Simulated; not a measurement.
**Preparing LaOF (R-3m) as a host crystal**

Aim: the runs on the perfect crystal LaOF (R-3m) that a defect calculation needs first.

Calculated with an electronic-structure code; plane-wave PAW DFT, PBEsol; relaxation of the host's cell and atoms; PAW set soft_1, in the first sound run; inputs show where later runs differ.

**1. The starting structure**

The structure is trigonal, space group R-3m (No. 166). The conventional cell has a = 4.042 Å, b = 4.042 Å, c = 20.178 Å, α = 90.00°, β = 90.00°, γ = 120.00°. Nearest to La lie 4 O at 2.41 to 2.42 Å and 4 F at 2.58 to 2.60 Å. Nearest to O lie 4 La at 2.41 to 2.42 Å. Nearest to F lie 4 La at 2.58 to 2.60 Å. Farther neighbours and most contacts between anions are not listed.

**2. Host cell relaxation**

Cell and atoms are relaxed together, until forces and stress fall under their thresholds.

The input, cell/input.yaml:

```yaml
crystal:
  lattice:
    - [2.0211305, 1.1669002, 6.725896]
    - [-2.0211305, 1.1669002, 6.725896]
    - [0.0, -2.3338004, 6.725896]
  atoms:
    - { symbol: La, position: [0.74190204, 0.74190204, 0.74190204] }
    - { symbol: La, position: [0.25809796, 0.25809796, 0.25809796] }
    - { symbol: O, position: [0.62270183, 0.62270183, 0.62270183] }
    - { symbol: O, position: [0.37729817, 0.37729817, 0.37729817] }
    - { symbol: F, position: [0.87065869, 0.87065869, 0.87065869] }
    - { symbol: F, position: [0.12934131, 0.12934131, 0.12934131] }
basis:
  ecutwfc: 420
  xc_grid: 2
hamiltonian:
  xc: pbesol
  pseudopotentials: { kind: paw, paw: { folder: soft_1 }, xc_functional: pbe }
kpoints:
  mp_grid: { grid: [8, 8, 8] }
scf:
  occupations: { method: fixed }
  max_iter: 100
relax:
  f_tol: 0.005
  max_steps: 60
  cell: {}
output:
  forces: true
  stress: true
checkpoint:
  write: "../cell.run"
  compress: false
  write_wavefunctions: false
  write_every: 100000
```

The run is started by

```
$ dft run input.yaml --threads 4 --pin off --max-ram 17899MiB --backend cpu --events-out ev --progress --plain --runs-dir out
```

Numbers of over 12 decimals in the logs are rounded to 6 here.

The log of the run:

```text
[... repeated set-up lines and file paths are left out, and long positions are rounded to six places ...]
basis.fft_grid_basis auto: the FFT boxes are laid along the combinations [[1, 0, -1], [0, 1, -1], [0, 0, 1]] of the cell's own vectors, 4.042, 4.042 and 7.119 Å long. The dense box has 30×30×48 points. [...]
Engine: dft, aarch64-unknown-linux-gnu
Pseudopotentials: kind: paw
Pseudopotential: La, paw, valence charge 11, recommended cutoff 420 eV (normal), soft_1/La.paw
Pseudopotential: O, paw, valence charge 6, recommended cutoff 420 eV (normal), soft_1/O.paw
Pseudopotential: F, paw, valence charge 7, recommended cutoff 420 eV (normal), soft_1/F.paw
Functional definition: PBEsol
  exchange = pbesol_x
  correlation = pbesol_c
Crystal: 6 atoms, lattice volume = 95.176 Å³
Basis set: ecut = 420 eV, 1865 PW (Γ), FFT grids on a1−a3, a2−a3, a3, exchange–correlation on 60×60×96 points (8 copies of the dense FFT grid, shifted against one another)
Bands: 30, of which v1, the nominal top of the filled ones, is band 24 counted from 1 (23 counted from 0)
Symmetry: 12 space group operations
Space group: R-3m (ITA 166), of the structure as read, at distance tolerance 4.6e-5 Å
k-points: 65 of 512
Non-local potential: La, projectors of the file, l = 0: 3, l = 1: 2, l = 2: 2, l = 3: 3
Non-local potential: O, projectors of the file, l = 0: 2, l = 1: 2, l = 2: 1
Non-local potential: F, projectors of the file, l = 0: 2, l = 1: 2, l = 2: 1
PAW form: soft (Blöchl's): semilocal exchange-correlation on the pseudo side does not see the compensation charge
PAW frozen core: La, regenerated for the run's functional, and the local potential with it (the file was generated under x = pbe(κ = 0.804, μ = 0.219515), c = pbe(β = 0.066725))
PAW frozen core: O, regenerated for the run's functional, and the local potential with it (the file was generated under x = pbe(κ = 0.804, μ = 0.219515), c = pbe(β = 0.066725))
PAW frozen core: F, regenerated for the run's functional, and the local potential with it (the file was generated under x = pbe(κ = 0.804, μ = 0.219515), c = pbe(β = 0.066725))
PAW one-centre angular grid: La, 590 points (default); XC on 64 Gauss nodes
PAW one-centre angular grid: O, 110 points (default); XC on 64 Gauss nodes
PAW one-centre angular grid: F, 110 points (default); XC on 64 Gauss nodes
Initial density: superposition of atomic densities (chi_scale 0.1, normalization cell, long waves kept (reshape's long-wave potential 0.34 eV rms))
Initial wavefunctions: pseudopotential atomic-orbital guess
Functional: x = pbesol(κ = 0.804, μ = 0.123457), c = pbesol(β = 0.046)
SCF iter   1: F=—  HF=-15074.783339 eV  |F-HF|=—  |Δ(HF+E_count)|=         —  Δρ=4.22e-1  dr2=2.58e2  ethr=3.10e-3  ⟨swp⟩=4.7  Hψ=7565  notcnv=0  defer=107
preconditioner: auto → Resta (q_TF=auto, 2.434 Å⁻¹)  ε∞=6.8  [insulator: Δε(μ)=0.033 eV  Ē_g=10.502 eV  n_scr=28 (ndim 8)  ℏωp=25.2 eV  f_vac=0.000  ε∞_Penn≈6.8]
SCF iter   2: F=—  HF=-15074.716728 eV  |F-HF|=—  |Δ(HF+E_count)|=   6.66e-2  Δρ=2.87e-1  dr2=4.75e1  ethr=3.10e-3  ⟨swp⟩=9.2  Hψ=16737  notcnv=0  defer=285
SCF iter   3: F=—  HF=-15061.329255 eV  |F-HF|=—  |Δ(HF+E_count)|=    1.34e1  Δρ=1.18e-1  dr2=9.97e0  ethr=3.10e-3  ⟨swp⟩=5.0  Hψ=5908  notcnv=0  defer=168
automatic band count: iteration 3 solves 29 bands in place of 30: the levels show a gap, and the empty bands left out lie too high to hold charge; the band table lists the bands solved (type scf.n_extra_bands for more)
SCF iter   4: F=—  HF=-15058.144450 eV  |F-HF|=—  |Δ(HF+E_count)|=    3.18e0  Δρ=1.76e-2  dr2=2.79e-1  ethr=3.10e-3  ⟨swp⟩=8.6  Hψ=8710  notcnv=0  defer=190
SCF iter   5: F=—  HF=-15058.117158 eV  |F-HF|=—  |Δ(HF+E_count)|=   2.73e-2  Δρ=8.02e-3  dr2=8.77e-2  ethr=5.82e-4  ⟨swp⟩=7.7  Hψ=5653  notcnv=0  defer=145
automatic band count: iteration 5 solves 28 bands in place of 29: the levels show a gap, and the empty bands left out lie too high to hold charge; the band table lists the bands solved (type scf.n_extra_bands for more)
SCF iter   6: F=—  HF=-15058.123665 eV  |F-HF|=—  |Δ(HF+E_count)|=   6.51e-3  Δρ=8.31e-3  dr2=7.77e-2  ethr=1.83e-4  ⟨swp⟩=4.8  Hψ=4296  notcnv=0  defer=126
SCF iter   7: F=—  HF=-15058.111564 eV  |F-HF|=—  |Δ(HF+E_count)|=   1.21e-2  Δρ=4.64e-3  dr2=2.42e-2  ethr=1.62e-4  ⟨swp⟩=6.6  Hψ=3891  notcnv=0  defer=126
SCF iter   8: F=—  HF=-15058.107926 eV  |F-HF|=—  |Δ(HF+E_count)|=   3.64e-3  Δρ=1.94e-3  dr2=6.13e-3  ethr=5.04e-5  ⟨swp⟩=3.7  Hψ=3234  notcnv=0  defer=125
SCF iter   9: F=—  HF=-15058.106549 eV  |F-HF|=—  |Δ(HF+E_count)|=   1.38e-3  Δρ=9.65e-4  dr2=1.30e-3  ethr=1.28e-5  ⟨swp⟩=6.1  Hψ=3376  notcnv=0  defer=139
SCF iter  10: F=—  HF=-15058.106171 eV  |F-HF|=—  |Δ(HF+E_count)|=   3.77e-4  Δρ=1.82e-4  dr2=3.40e-5  ethr=2.72e-6  ⟨swp⟩=5.9  Hψ=3918  notcnv=0  defer=135
SCF iter  11: F=—  HF=-15058.106186 eV  |F-HF|=—  |Δ(HF+E_count)|=   1.49e-5  Δρ=1.89e-5  dr2=4.68e-7  ethr=7.09e-8  ⟨swp⟩=2.2  Hψ=3464  notcnv=0  defer=123
SCF iter  12: F=-15058.106187 eV  HF=-15058.106187 eV  |F-HF|=1.41e-8  |Δ(HF+E_count)|=   9.71e-7  Δρ=5.06e-6  dr2=2.92e-8  ethr=2.08e-10  ⟨swp⟩=5.2  Hψ=7676  notcnv=0
SCF 1 converged in 12 iterations: F = -15058.106187 eV  dr2 = 2.92e-8
  greatest PAW one-centre occupation: 0.972 electrons in one spin orbital (limit 2), on the La atom at site 1 (counted from 0), in its partial waves of l = 0
relax step   1: F+E_penalty+E_count = -15058.10618716 eV  Δ(F+E_penalty+E_count) = +0.000e0 eV  max|allowed force component| = 1.190e-1 eV/Å  Δτ_max = 0.0000 Å  P = -2.504 GPa  Ω = 95.176 Å³  (12 SCF iters, dr2 threshold 1.00e-7 eV, accepted)
[... the SCF cycles and remarks between the steps are left out from here to the last step ...]
relax step   2: F+E_penalty+E_count = -15058.10583723 eV  Δ(F+E_penalty+E_count) = +3.499e-4 eV  max|allowed force component| = 1.384e-1 eV/Å  Δτ_max = 0.0077 Å  P = +3.444 GPa  Ω = 91.074 Å³  energy of the carried Pulay correction = +8.328e-3 eV  (7 SCF iters, dr2 threshold 6.00e-7 eV, rejected (line search))
relax step   3: F+E_penalty+E_count = -15058.12504300 eV  Δ(F+E_penalty+E_count) = -1.886e-2 eV  max|allowed force component| = 5.284e-2 eV/Å  Δτ_max = 0.0083 Å  P = -0.095 GPa  Ω = 93.404 Å³  energy of the carried Pulay correction = +3.552e-3 eV  (10 SCF iters, accepted)
relax step   4: F+E_penalty+E_count = -15058.12499929 eV  Δ(F+E_penalty+E_count) = +4.371e-5 eV  max|allowed force component| = 5.789e-2 eV/Å  Δτ_max = 0.0060 Å  P = +0.086 GPa  Ω = 93.325 Å³  energy of the carried Pulay correction = +3.713e-3 eV  (6 SCF iters, dr2 threshold 1.75e-7 eV, rejected (line search))
relax step   5: F+E_penalty+E_count = -15058.12532793 eV  Δ(F+E_penalty+E_count) = -2.849e-4 eV  max|allowed force component| = 8.075e-3 eV/Å  Δτ_max = 0.0027 Å  P = +0.014 GPa  Ω = 93.355 Å³  energy of the carried Pulay correction = +3.652e-3 eV  (9 SCF iters, accepted)
relax step   6: F+E_penalty+E_count = -15058.12529032 eV  Δ(F+E_penalty+E_count) = +3.761e-5 eV  max|allowed force component| = 4.374e-3 eV/Å  Δτ_max = 0.0015 Å  P = +0.000 GPa  Ω = 93.383 Å³  energy of the carried Pulay correction = +3.596e-3 eV  (6 SCF iters, dr2 threshold 4.08e-9 eV, accepted)
relax step   7: F+E_penalty+E_count = -15058.12219522 eV  Δ(F+E_penalty+E_count) = +3.095e-3 eV  max|allowed force component| = 4.331e-3 eV/Å  Δτ_max = 0.0000 Å  P = -0.074 GPa  Ω = 93.383 Å³  stress off target by 7.44e-2 GPa  SCF on the basis re-selected at this cell (its energy is not comparable with the rows above)  (6 SCF iters)
relax step   8: F+E_penalty+E_count = -15058.12246139 eV  Δ(F+E_penalty+E_count) = -2.662e-4 eV  max|allowed force component| = 2.645e-2 eV/Å  Δτ_max = 0.0018 Å  P = +0.132 GPa  Ω = 93.212 Å³  energy of the carried Pulay correction = +3.416e-4 eV  (6 SCF iters, dr2 threshold 1.39e-8 eV, rejected (line search))
relax step   9: F+E_penalty+E_count = -15058.12233279 eV  Δ(F+E_penalty+E_count) = -1.376e-4 eV  max|allowed force component| = 5.701e-4 eV/Å  Δτ_max = 0.0004 Å  P = +0.002 GPa  Ω = 93.322 Å³  energy of the carried Pulay correction = +1.216e-4 eV  (8 SCF iters, accepted)
iter 1 solved again at ethr=2.07e-8 eV; its pass at ethr=3.10e-3 eV (dr2=9.92e-6 eV) is discarded
SCF iter   1: F=—  HF=-15058.122246 eV  |F-HF|=—  |Δ(HF+E_count)|=         —  Δρ=3.64e-6  dr2=2.79e-9  ethr=2.07e-8  ⟨swp⟩=4.1  Hψ=13754  notcnv=0  defer=255
SCF iter   2: F=—  HF=-15058.122265 eV  |F-HF|=—  |Δ(HF+E_count)|=   1.87e-5  Δρ=1.84e-6  dr2=8.52e-10  ethr=5.81e-12  ⟨swp⟩=3.0  Hψ=4964  notcnv=0  defer=239
SCF iter   3: F=—  HF=-15058.122265 eV  |F-HF|=—  |Δ(HF+E_count)|=  6.31e-10  Δρ=1.14e-6  dr2=2.40e-10  ethr=1.78e-12  ⟨swp⟩=2.0  Hψ=2253  notcnv=0  defer=239
SCF iter   4: F=—  HF=-15058.122265 eV  |F-HF|=—  |Δ(HF+E_count)|=  5.02e-10  Δρ=4.17e-7  dr2=1.02e-10  ethr=1.00e-12  ⟨swp⟩=2.1  Hψ=2720  notcnv=0  defer=239
SCF iter   5: F=-15058.122265 eV  HF=-15058.122265 eV  |F-HF|=7.28e-12  |Δ(HF+E_count)|=  1.82e-11  Δρ=5.45e-8  dr2=2.03e-12  ethr=1.00e-12  ⟨swp⟩=4.7  Hψ=6753  notcnv=0
SCF 10 converged in 5 iterations: F = -15058.122265 eV  dr2 = 2.03e-12
relax step  10: F+E_penalty+E_count = -15058.12226470 eV  Δ(F+E_penalty+E_count) = +6.809e-5 eV  max|allowed force component| = 5.755e-4 eV/Å  Δτ_max = 0.0000 Å  P = +0.000 GPa  Ω = 93.322 Å³  stress off target by 6.02e-4 GPa  SCF on the basis re-selected at this cell (its energy is not comparable with the rows above)  (5 SCF iters)
basis re-selected at this cell: Δ(F+E_penalty+E_count) = +6.809e-5 eV, ΔP = -0.001 GPa vs the last step (what re-selecting the basis moved, of the pressure what is left beyond the Pulay correction that the steps carried, after the strain that the cell walked [...]
SCF converged after 5 iterations
Free energy (F): -15058.122265 eV
Harris-Foulkes:  -15058.122265 eV  (|F-HF|=7.28e-12)
Internal energy: -15058.122265 eV  (E = F + TS)
E sigma→0 (E₀):  -15058.122265 eV
Fermi energy:    8.378490 eV
--- Per-component energies (eV) ---
  E_band       = -80.762678
  E_kinetic    = 1107.269592
  E_local      = -2374.797372  (includes V_loc(G=0)·N_el)
  E_nonlocal   = 457.552005
  E_hartree    = 890.708169
  E_xc         = -580.480132
  E_vxc        = -671.347971  (∫ρ·V_xc dr)
  E_paw        = -11367.857310  (= ΣΔE_a)
  E_vpaw       = -380.858162  (= ΣTr[D̂ρ^β])
  E_aug_tail   = 0.002875  (compensation charges beyond the density's cutoff)
  E_ewald      = -3191.013626
  E_core_change = 0.493534  (= ΣΔE_core)
  E_smearing   = -0.000000  (= −TS)
  E_closure    = -0.000000  (closes the sum)
  Σ components = -15058.122265   (vs F -15058.122265, Δ=0.00e0)
--- Forces (eV/Å), atoms counted from 1 ---
  atom   1  La    -0.00000000    -0.00000000     0.00032551
  atom   2  La     0.00000000     0.00000000    -0.00032551
  atom   3  O      0.00000000     0.00000000    -0.00008211
  atom   4  O     -0.00000000    -0.00000000     0.00008211
  atom   5  F     -0.00000000    -0.00000000     0.00057546
  atom   6  F      0.00000000     0.00000000    -0.00057546
  max |Σ_I F_I| component: 0.00e0 eV/Å
--- Stress (GPa, compression-positive) ---
        0.000602      -0.000000      -0.000000
       -0.000000       0.000602       0.000000
       -0.000000       0.000000       0.000164
  P = ⅓ Tr σ = 0.0005 GPa (0.005 kbar)
--- Relaxed structure (8 steps of the walk, 5 accepted, 2 SCFs on fresh bases) ---
  F+E_penalty+E_count = -15058.12226470 eV   max|allowed force component| = 5.755e-4 eV/Å   (the final SCF, on the basis selected at the relaxed cell)
  cell:  # Å, volume = 93.3221 Å³
    - [2.006753, 1.158599, 6.689693]
    - [-2.006753, 1.158599, 6.689693]
    - [0, -2.317199, 6.689693]
  atoms:
    - { symbol: La, position: [0.741760, 0.741760, 0.741760] }
    - { symbol: La, position: [0.258240, 0.258240, 0.258240] }
    - { symbol: O, position: [0.623102, 0.623102, 0.623102] }
    - { symbol: O, position: [0.376898, 0.376898, 0.376898] }
    - { symbol: F, position: [0.871015, 0.871015, 0.871015] }
    - { symbol: F, position: [0.128985, 0.128985, 0.128985] }
```

It took 29 s on 4 threads of Arm Neoverse V1, shared host; peak memory 0.52 GiB.

Relaxation path:

| step | energy less that of the first step (eV) | largest force component (eV/Å) | pressure (GPa) | volume (Å³) |
| --- | --- | --- | --- | --- |
| 1 | 0.0000 | 0.1190 | -2.50 | 95.18 |
| 2 | 0.0004 | 0.1384 | 3.44 | 91.07 |
| 3 | -0.0189 | 0.0528 | -0.10 | 93.40 |
| 4 | -0.0188 | 0.0579 | 0.09 | 93.32 |
| 5 | -0.0191 | 0.0081 | 0.01 | 93.36 |
| 6 | -0.0191 | 0.0044 | 0.00 | 93.38 |
| 7 | -0.0160 | 0.0043 | -0.07 | 93.38 |
| 8 | -0.0163 | 0.0265 | 0.13 | 93.21 |
| 9 | -0.0161 | 0.0006 | 0.00 | 93.32 |
| 10* | -0.0161 | 0.0006 | 0.00 | 93.32 |

Relaxation steps marked * repeat the geometry before them on a plane-wave basis chosen anew for their cell, so energy and pressure can jump there. The log counts 2 steps on a newly chosen plane-wave basis, not all of them marked here; energy and pressure can jump at such steps. Relaxation steps 2, 4, 8 were tried and not accepted.

The run keeps the 12 symmetry operations that it works with, so distortions that break them were not tested.

| conventional cell, symmetrised | before | after | change |
| --- | --- | --- | --- |
| a (Å) | 4.042 | 4.014 | -0.7 % |
| b (Å) | 4.042 | 4.014 | -0.7 % |
| c (Å) | 20.178 | 20.069 | -0.5 % |
| volume (Å³/atom) | 15.86 | 15.55 | -1.9 % |

The relaxed structure:

```xyz
6
Lattice="2.0068 1.1586 6.6897 -2.0068 1.1586 6.6897 0.0000 -2.3172 6.6897" Properties=species:S:1:pos:R:3 pbc="T T T"
La    0.0000    0.0000   14.8864
La    0.0000    0.0000    5.1826
O     0.0000    0.0000   12.5051
O     0.0000    0.0000    7.5640
F     0.0000    0.0000   17.4805
F     0.0000    0.0000    2.5886
```

This step gave:

* pressure: 4.56e-4 GPa

The relaxation ends with a largest force component of 5.7e-4 eV/Å and a pressure of 0.00 GPa.

[end of part 1 of 3]

[Logs are printed without paths, hosts, clocks, repeated set-up lines and the standing remarks that a program may print on its own settings, such as how far it seeks lower states.]

[Hosts, paths, dates, database ids (printed as entryN), source tags and the programs' standing remarks are cut or masked in the printed files.]

[Runs of the host that timed out are not shown.]

[For some hosts the program warned that the k-mesh of the response run may be too coarse for force constants and the static dielectric constant; such warnings are not always shown.]
